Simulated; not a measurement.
# The substitutional impurity O_C in SiC (F-43m) at charge +2, part 2 of 2

Aim: the structure, spin and electronic states of O_C in SiC (F-43m) with charge +2. The model is a cell of 54 host atoms with 1 C taken out and 1 O put in.

Plane-wave PAW DFT, r2SCAN; relaxation and single points of a defect supercell at fixed charge in a uniform background.

So far: Set-up; Relaxation, r2SCAN.

**3. Levels and charges at this geometry**

Level of this step: plane-wave PAW DFT, r2SCAN; single point of a charged defect supercell on the structure relaxed with r2SCAN; PAW set soft_1.

This run also reports how far each state near the gap is spread.

The input, qp2.point/input.yaml:

```yaml
crystal:
  checkpoint: "../qp2.relax.run"
  host: checkpoint
total_charge: 2
basis:
  ecutwfc: 500
  xc_grid: 2
hamiltonian:
  xc: r2scan
  pseudopotentials: { kind: paw, paw: { folder: soft_1 } }
kpoints:
  mp_grid: { grid: [2, 2, 2], shift: [0.5, 0.5, 0.5] }
scf:
  occupations: { method: fixed }
  max_iter: 60
output:
  forces: true
  eigenvalues: true
  charged_corrections:
    epsilon: 7.06
    static_epsilon: 10.43
    defect_position: [0.416667, 0.416667, 0.416667]
  eigenstates: { localisation: true }
  populations: true
checkpoint:
  read: "../qp2.relax.run"
  write: "../qp2.point.run"
  compress: false
  write_wavefunctions: false
  write_every: 100000
```

Started as:

```
$ dft run input.yaml --threads 4 --pin off --max-ram 7536MiB --backend cpu --events-out ev --progress --plain --runs-dir out
```

Numbers of over 12 decimals in the logs are rounded to 6 here.

Output:

```text
[...]
crystal.checkpoint: the structure is that of <dir>, a `relax` run, at its step 5: its result, under r2scan at a charge of 2 e; 54 atoms read, 0 with a starting moment; crystal.structure_sha256 for this input is
[...]
Crystal: 54 atoms, lattice volume = 558.142 Å³
Basis set: ecut = 500 eV, 14163 PW (Γ), exchange–correlation on 144×144×144 points (8 copies of the dense FFT grid, shifted against one another)
Bands: 162, of which v1, the nominal top of the filled ones, is band 108 counted from 1 (107 counted from 0)
Symmetry: 1 space group operations
[...]
k-points: 4 of 8 (time reversal used)
[...]
SCF iter   1: F=—  HF=-24403.341157 eV  |F-HF|=—  |Δ(HF+E_count)|=         —  Δρ=2.32e-6  dr2=2.34e-8  dr2_τ=7.11e-10  ethr=3.43e-11  ⟨swp⟩=3.0  Hψ=1515  notcnv=0
[...]
SCF iter   2: F=-24403.341157 eV  HF=-24403.341157 eV  |F-HF|=5.88e-9  |Δ(HF+E_count)|=   1.01e-8  Δρ=1.46e-6  dr2=9.69e-9  dr2_τ=2.47e-10  ethr=1.08e-11  ⟨swp⟩=3.0  Hψ=1335  notcnv=0
SCF 1 converged in 2 iterations: F = -24403.341157 eV  dr2 = 9.69e-9
[...]
SCF converged after 2 iterations
Free energy (F): -24403.341157 eV
[...]
Internal energy: -24403.341157 eV  (E = F + TS)
E sigma→0 (E₀):  -24403.341157 eV
Fermi energy:    9.237464 eV
[...]
--- Forces (eV/Å), atoms counted from 1 ---
  atom   1  Si     0.00029347     0.00179246     0.00011281
  atom   2  C      0.00146917    -0.00106549     0.00087473
  [... 9 atoms left out ...]
  atom  12  C      0.00164290    -0.00040481     0.00245391
  [... 11 atoms left out ...]
  atom  24  C      0.00209048    -0.00195079     0.00217023
  [... 2 atoms left out ...]
  atom  27  Si    -0.00391854    -0.00180799    -0.00516722
  atom  28  O     -0.00944653    -0.00105732    -0.00665070
  atom  29  Si    -0.00305043    -0.00034139    -0.00085123
  atom  30  C      0.00364242     0.00211781    -0.00038066
  [... 2 atoms left out ...]
  atom  33  Si    -0.00388806     0.00001342    -0.00342139
  atom  34  C      0.00476349    -0.00073583     0.00353520
  [... 10 atoms left out ...]
  atom  45  Si    -0.00360043    -0.00032962    -0.00347721
  atom  46  C      0.00314766     0.00097748     0.00203062
  [... 8 atoms left out ...]
  max |Σ_I F_I| component: 2.34e-3 eV/Å
--- Charged-cell corrections in eV (Makov–Payne, q = +2.000 e, ε = 7.060 of the electrons, 10.430 with the ions) ---
[...]
E_corr1          = +1.430985  (monopole, q²α_M/2εL)
  F Makov-Payne    = n/a  (the rows are of the electrons' constant alone; dft place-levels tells what screens the charge)
[...]
--- Band table (eV) ---
[...]
[... further k-points left out ...]
--- Löwdin populations: 54 sites ---
  site symbol       q [e]
     0     Si      2.9211
     1      C      4.9536
  [... 9 atoms left out ...]
    11      C      4.9495
  [... 11 atoms left out ...]
    23      C      4.9495
  [... 2 atoms left out ...]
    26     Si      2.8156
    27      O      6.6491
    28     Si      2.8164
    29      C      4.9496
  [... 2 atoms left out ...]
    32     Si      2.8163
    33      C      4.9497
  [... 10 atoms left out ...]
    44     Si      2.8165
    45      C      4.9496
  [... 8 atoms left out ...]
  spilling = 0.009926 (of n_electrons = 216.000000)
```

Elapsed: 18 s, on 4 threads of Arm Neoverse V2, shared host; peak memory 2.3 GiB.

States next to the filling edge at the first k-point, on the run's own zero (eigenstates.tsv). The participation number counts the atoms that a state is spread over, of 54; bands count from 0.

```csv
spin,band,energy (eV),occupation,participation,largest share on,share
both,102,8.537,2.00,38.0,C12,0.04
both,103,8.625,2.00,32.6,C2,0.06
both,104,8.708,2.00,38.6,C38,0.05
both,105,8.709,2.00,38.6,C14,0.05
both,106,9.237,2.00,34.3,C42,0.05
both,107,9.238,2.00,34.3,C18,0.05
both,108,11.380,0.00,22.0,O28,0.09
both,109,12.270,0.00,48.9,Si45,0.03
both,110,12.270,0.00,48.9,Si19,0.03
both,111,12.684,0.00,45.2,Si29,0.03
both,112,13.006,0.00,49.4,Si45,0.04
```

Under r2SCAN at the first k-point of a 2×2×2 shifted mesh, the highest filled state is spread over 34 of 54 atoms, and the lowest empty one, 2.14 eV above it, is spread over 22 of 54 atoms.

Valence electrons by atom (Löwdin), nearest atoms first, with the excess over far atoms of the same element, which can also hold differences between inequivalent host sites (the log counts sites from 0):

```csv
atom,distance from the centre (Å),electrons,excess
O28,0.00,6.649,-
Si29,2.00,2.816,-0.107
Si45,2.01,2.817,-0.107
Si33,2.01,2.816,-0.107
Si27,2.01,2.816,-0.108
C30,3.06,4.950,-0.005
C24,3.06,4.949,-0.005
C12,3.06,4.950,-0.005
```

From the caveats of place-levels on the r2SCAN run of this state at a 2×2×2 shifted mesh, each cut to its opening words:

- charge +2: it parts from the run at its places by a charge that spreads by about 2.1 Å along one vector (1.3 Å or more is wide), by its potential at epsilon 7.06, taken [...]
- charge +2: its alignment with the host at atomic sites is doubtful: the mean over the far sites moves by -0.2543 eV from their farther parts to their nearer, more than [...]

**4. Outcome**

- charge: +2
- total moment: none, the run has no spin polarisation
- energy gained in the first finished relaxation of this state as set up: 2.76 eV, from the randomly displaced start
- largest displacement from the ideal sites: 0.12 Å
- neighbours of O28: Si 2.00, Si 2.01, Si 2.01, Si 2.01, C 3.07, C 3.07, C 3.07, C 3.07, C 3.07, C 3.07, C 3.07, C 3.07, C 3.07, C 3.07 Å
- move of O28 off its site: 0.00 Å
- highest filled state at the first k-point: spread over 34 of 54 atoms
- lowest empty state at the first k-point: 2.14 eV above it, spread over 22 of 54 atoms

At charge +2 the cell relaxes by 2.76 eV from its start (a figure that depends in part on that start) in its first finished relaxation; after the last one (r2SCAN) atoms stand up to 0.12 Å from the ideal sites; at the first k-point the highest filled state is spread over 34 of 54 atoms and the lowest empty one lies 2.14 eV above it. place-levels (r2SCAN) holds charge +2 at 0 μB, and puts (+2/+1) at 1.34 eV above the valence top, with a gap of 1.71 eV. The energy fell by 2.756 eV from the randomly displaced start; against the sites as typed, Si27 ends farthest off, by 0.12 Å, once the mean shift is taken out. Against a neutral run at the same places, place-levels reads the difference in charge as wide (2.07 Å where it is widest against the cell, wide from 1.31 Å); the carrier so read can be that of either run. What this leaves open: r2SCAN makes the gap too small and tends to spread out bound carriers.

[Logs are printed without paths, hosts, clocks, repeated set-up lines and the standing remarks that a program may print on its own settings, such as how far it seeks lower states.]

[Hosts, paths, dates, database ids (printed as entryN), source tags and the programs' standing remarks are cut or masked in the printed files.]

[A defect's name tells the site on which it was built; relaxed atoms can leave that site.]

[For some hosts the program warned that the k-mesh of the response run may be too coarse for force constants and the static dielectric constant; such warnings are not shown here.]
